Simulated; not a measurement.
# Collinear magnetic orders of Mn2As, part 2 of 2

Aim: find out whether Mn2As carries moments, and which collinear order costs least.

Plane-wave spin-polarised DFT; first run at PBE; each input names its own settings.

So far, largest site moment (μB): step 2 (start 1: ferro ++++) 3.24; step 3 (order 2, typed as antiferro +−+−) 3.36; step 4 (run 3 (antiferro q=(0,0,1/2) +−−++−−+)) 3.43.

### 5. Start 4: antiferro q=(0,0,1/2) +−+−+−−+

Level of this step: PBE; plane-wave spin-polarised DFT, collinear, PAW, self-consistent single point; PAW set soft_1.

A self-consistent run from these starting moments shows which magnetic state they lead to.

This order needs a doubled cell of 12 atoms.

input.yaml

```yaml
crystal:
  lattice:
    - [3.769, 0.0, 0.0]
    - [0.0, 3.769, 0.0]
    - [0.0, 0.0, 12.556]
  atoms:
    - { symbol: Mn, position: [0.0, 0.0, 0.0], spin: 3.5 }
    - { symbol: Mn, position: [0.0, 0.0, 0.5], spin: -3.5 }
    - { symbol: Mn, position: [0.5, 0.5, 0.0], spin: 3.5 }
    - { symbol: Mn, position: [0.5, 0.5, 0.5], spin: -3.5 }
    - { symbol: Mn, position: [0.5, 0.0, 0.335], spin: 3.5 }
    - { symbol: Mn, position: [0.5, 0.0, 0.835], spin: -3.5 }
    - { symbol: Mn, position: [0.0, 0.5, 0.165], spin: -3.5 }
    - { symbol: Mn, position: [0.0, 0.5, 0.665], spin: 3.5 }
    - { symbol: As, position: [0.5, 0.0, 0.1325] }
    - { symbol: As, position: [0.5, 0.0, 0.6325] }
    - { symbol: As, position: [0.0, 0.5, 0.3675] }
    - { symbol: As, position: [0.0, 0.5, 0.8675] }
magnetization:
  spin_polarized: true
kpoints:
  mp_grid: { grid: [8, 8, 4] }
hamiltonian:
  xc: pbe
  pseudopotentials: { kind: paw, paw: { folder: soft_1 } }
scf:
  occupations: { method: fermi_dirac, width: 0.05 }
  lower_state_search: "off"
checkpoint:
  write: ground.run
  compress: false
  write_wavefunctions: false
  write_every: 100000
```

Launch:

```
dft run input.yaml --threads 4 --pin off --max-ram 15360MiB --backend cpu --events-out ev --progress --plain --runs-dir out
```

Numbers of over 12 decimals in the logs are rounded to 6 here.

What it wrote:

```text
[...]
Crystal: 12 atoms, lattice volume = 178.363 Å³
Basis set: ecut = 420 eV, 3449 PW (Γ)
Bands: 125, of which v1, the nominal top of the filled ones, is band 90 counted from 1 (89 counted from 0)
Symmetry: 16 space group operations
[...]
k-points: 45 of 256
[...]
Starting moments: Σ|m| = 28 μB on 8 of 12 sites
[...]
Free energy (F): -50617.340472 eV
[...]
Internal energy: -50617.270033 eV  (E = F + TS)
E sigma→0 (E₀):  -50617.305252 eV
Entropy (-TS):   -0.070438 eV (-5.870 meV/atom)
Fermi energy:    14.996493 eV
[...]
[key lines of the parts left out:]
SCF converged after 16 iterations
Magnetization: 0.0000 μB (90.0000 up, 90.0000 down)
```

The job ended after 28 s (4 threads of Arm Neoverse V1, shared host; peak memory 1.6 GiB).

The run ends antiferromagnetic, with moments up to 3.43 μB, 74.2 meV an atom below the first run in free energy.

### 6. Start 5: antiferro q=(1/2,1/2,1/2) +−+−+−+−

This order needs a doubled cell of 12 atoms.

This run holds the same structure in another cell (a 3.769 → 7.538 Å, b 3.769 → 5.330 Å, c 12.556 → 7.322 Å, α 90.0 → 68.7°, β 90.0 → 59.0°, γ 90.0 → 45.0°).

input.yaml, the sections that differ from step 5:

```yaml
crystal:
  lattice:
    - [7.538, 0.0, 0.0]
    - [3.769, 3.769, 0.0]
    - [3.769, 0.0, 6.278]
  atoms:
    - { symbol: Mn, position: [0.0, 0.0, 0.0], spin: 3.5 }
    - { symbol: Mn, position: [0.5, 0.0, 0.0], spin: -3.5 }
    - { symbol: Mn, position: [0.0, 0.5, 0.0], spin: 3.5 }
    - { symbol: Mn, position: [0.5, 0.5, 0.0], spin: -3.5 }
    - { symbol: Mn, position: [0.915, 0.0, 0.67], spin: 3.5 }
    - { symbol: Mn, position: [0.415, 0.0, 0.67], spin: -3.5 }
    - { symbol: Mn, position: [0.585, 0.5, 0.33], spin: 3.5 }
    - { symbol: Mn, position: [0.085, 0.5, 0.33], spin: -3.5 }
    - { symbol: As, position: [0.1175, 0.0, 0.265] }
    - { symbol: As, position: [0.6175, 0.0, 0.265] }
    - { symbol: As, position: [0.3825, 0.5, 0.735] }
    - { symbol: As, position: [0.8825, 0.5, 0.735] }
kpoints:
  mp_grid: { grid: [4, 8, 8] }
# magnetization, hamiltonian, scf, checkpoint: as in step 5
```

What it wrote:

```text
[...]
Crystal: 12 atoms, lattice volume = 178.363 Å³
Basis set: ecut = 420 eV, 3453 PW (Γ)
Bands: 125, of which v1, the nominal top of the filled ones, is band 90 counted from 1 (89 counted from 0)
Symmetry: 4 space group operations
[...]
k-points: 55 of 256 (time reversal used)
[...]
Starting moments: Σ|m| = 28 μB on 8 of 12 sites
[...]
Free energy (F): -50616.394092 eV
[...]
Internal energy: -50616.308620 eV  (E = F + TS)
E sigma→0 (E₀):  -50616.351356 eV
Entropy (-TS):   -0.085472 eV (-7.123 meV/atom)
Fermi energy:    14.932394 eV
[...]
[key lines of the parts left out:]
SCF converged after 19 iterations
Magnetization: 0.0000 μB (90.0000 up, 90.0000 down)
```

Wall time 59 s (4 threads); peak memory 1.7 GiB; 3.9 min of CPU time.

The run ends antiferromagnetic, with moments up to 3.40 μB, 4.66 meV an atom above the first run in free energy.

### 7. Order 6, typed as antiferro q=(0,1/2,1/2) +−+−−++−

This order needs a doubled cell of 12 atoms.

This run holds the same structure in another cell (a 7.538 → 3.769 Å, b 5.330 → 7.538 Å, α 68.7 → 59.0°, β 59.0 → 90.0°, γ 45.0 → 90.0°).

input.yaml, the sections that differ from step 6:

```yaml
crystal:
  lattice:
    - [3.769, 0.0, 0.0]
    - [0.0, 7.538, 0.0]
    - [0.0, 3.769, 6.278]
  atoms:
    - { symbol: Mn, position: [0.0, 0.0, 0.0], spin: 3.5 }
    - { symbol: Mn, position: [0.0, 0.5, 0.0], spin: -3.5 }
    - { symbol: Mn, position: [0.5, 0.25, 0.0], spin: 3.5 }
    - { symbol: Mn, position: [0.5, 0.75, 0.0], spin: -3.5 }
    - { symbol: Mn, position: [0.5, 0.665, 0.67], spin: -3.5 }
    - { symbol: Mn, position: [0.5, 0.165, 0.67], spin: 3.5 }
    - { symbol: Mn, position: [0.0, 0.085, 0.33], spin: 3.5 }
    - { symbol: Mn, position: [0.0, 0.585, 0.33], spin: -3.5 }
    - { symbol: As, position: [0.5, 0.8675, 0.265] }
    - { symbol: As, position: [0.5, 0.3675, 0.265] }
    - { symbol: As, position: [0.0, 0.8825, 0.735] }
    - { symbol: As, position: [0.0, 0.3825, 0.735] }
kpoints:
  mp_grid: { grid: [8, 4, 8] }
# magnetization, hamiltonian, scf, checkpoint: as in step 6
```

What it wrote:

```text
[...]
Crystal: 12 atoms, lattice volume = 178.363 Å³
Basis set: ecut = 420 eV, 3489 PW (Γ)
Bands: 125, of which v1, the nominal top of the filled ones, is band 90 counted from 1 (89 counted from 0)
Symmetry: 4 space group operations
[...]
k-points: 90 of 256
[...]
Starting moments: Σ|m| = 28 μB on 8 of 12 sites
[...]
Free energy (F): -50616.333754 eV
[...]
Internal energy: -50616.245603 eV  (E = F + TS)
E sigma→0 (E₀):  -50616.289678 eV
Entropy (-TS):   -0.088152 eV (-7.346 meV/atom)
Fermi energy:    15.013321 eV
[...]
[key lines of the parts left out:]
SCF converged after 20 iterations
Magnetization: 0.0000 μB (90.0000 up, 90.0000 down)
```

It took 51 s on 4 threads; peak memory 2.3 GiB.

The run ends antiferromagnetic, with moments up to 3.41 μB, 9.68 meV an atom above the first run in free energy.

### 8. Ranking

Lowest of the starts tried; no proof of the ground state; «order kept» is no where a typed moment turned over or fell under 0.15 μB. Ranking, by row:

```tsv
typed order	final state	order kept	energy over the lowest (meV an atom)	energy (meV a magnetic atom)	largest moment (μB)	net moment (μB a cell)	atoms
antiferro q=(0,0,1/2) +--++--+	antiferromagnetic	no	0	0	3.43	0	12
antiferro q=(0,0,1/2) +-+-+--+	antiferromagnetic	yes	0	0	3.43	0	12
antiferro +-+-	antiferromagnetic	yes	61.29	91.93	3.359	0	6
ferro ++++	ferromagnetic	yes	74.21	111.3	3.237	10.49	6
antiferro q=(1/2,1/2,1/2) +-+-+-+-	antiferromagnetic	yes	78.86	118.3	3.404	0	12
antiferro q=(0,1/2,1/2) +-+--++-	antiferromagnetic	yes	83.89	125.8	3.41	0	12
```

### 9. Summary of results

```
lowest state found                : antiferromagnetic (typed antiferro q=(0,0,1/2) +−−++−−+)
largest site moment in that state : 3.43 μB
net moment a cell in that state   : 0 μB
next state                        : antiferromagnetic, 91.9 meV a magnetic atom higher
```

**Reading.** Of the runs that finished, the antiferromagnetic state from the start «antiferro q=(0,0,1/2) +−−++−−+» lies lowest, with moments up to 3.43 μB, 92 meV a magnetic atom below the next, another antiferromagnetic state. 1 of 6 starts lost or turned typed moments, so their energies belong to the state reached, not the one typed.

To bear in mind: Only free energies at a smearing of 0.05 eV are compared; with states at the Fermi level the differences shift at zero width. Only 5 distinct collinear end states were compared; further patterns, canted and longer-period orders are not in the ranking. The cell is a database entry; whether it is the phase that this substance takes at low temperature was not checked, so the results belong to this structure alone. The program's own search for lower states was off in the run that this rests on.

[Logs and program files are shortened in this print: banners, set-up blocks, solver, clock and traceback lines can be left out without a mark of their own.]

[Logs are printed without paths, hosts, clocks, repeated set-up lines and the standing remarks that a program may print on its own settings, such as how far it seeks lower states.]

[Hosts, paths, dates, database ids (printed as entryN), source tags and the programs' standing remarks are cut or masked in the printed files.]

[Where a cell is said to come from a database of computed structures, the database is the Materials Project.]
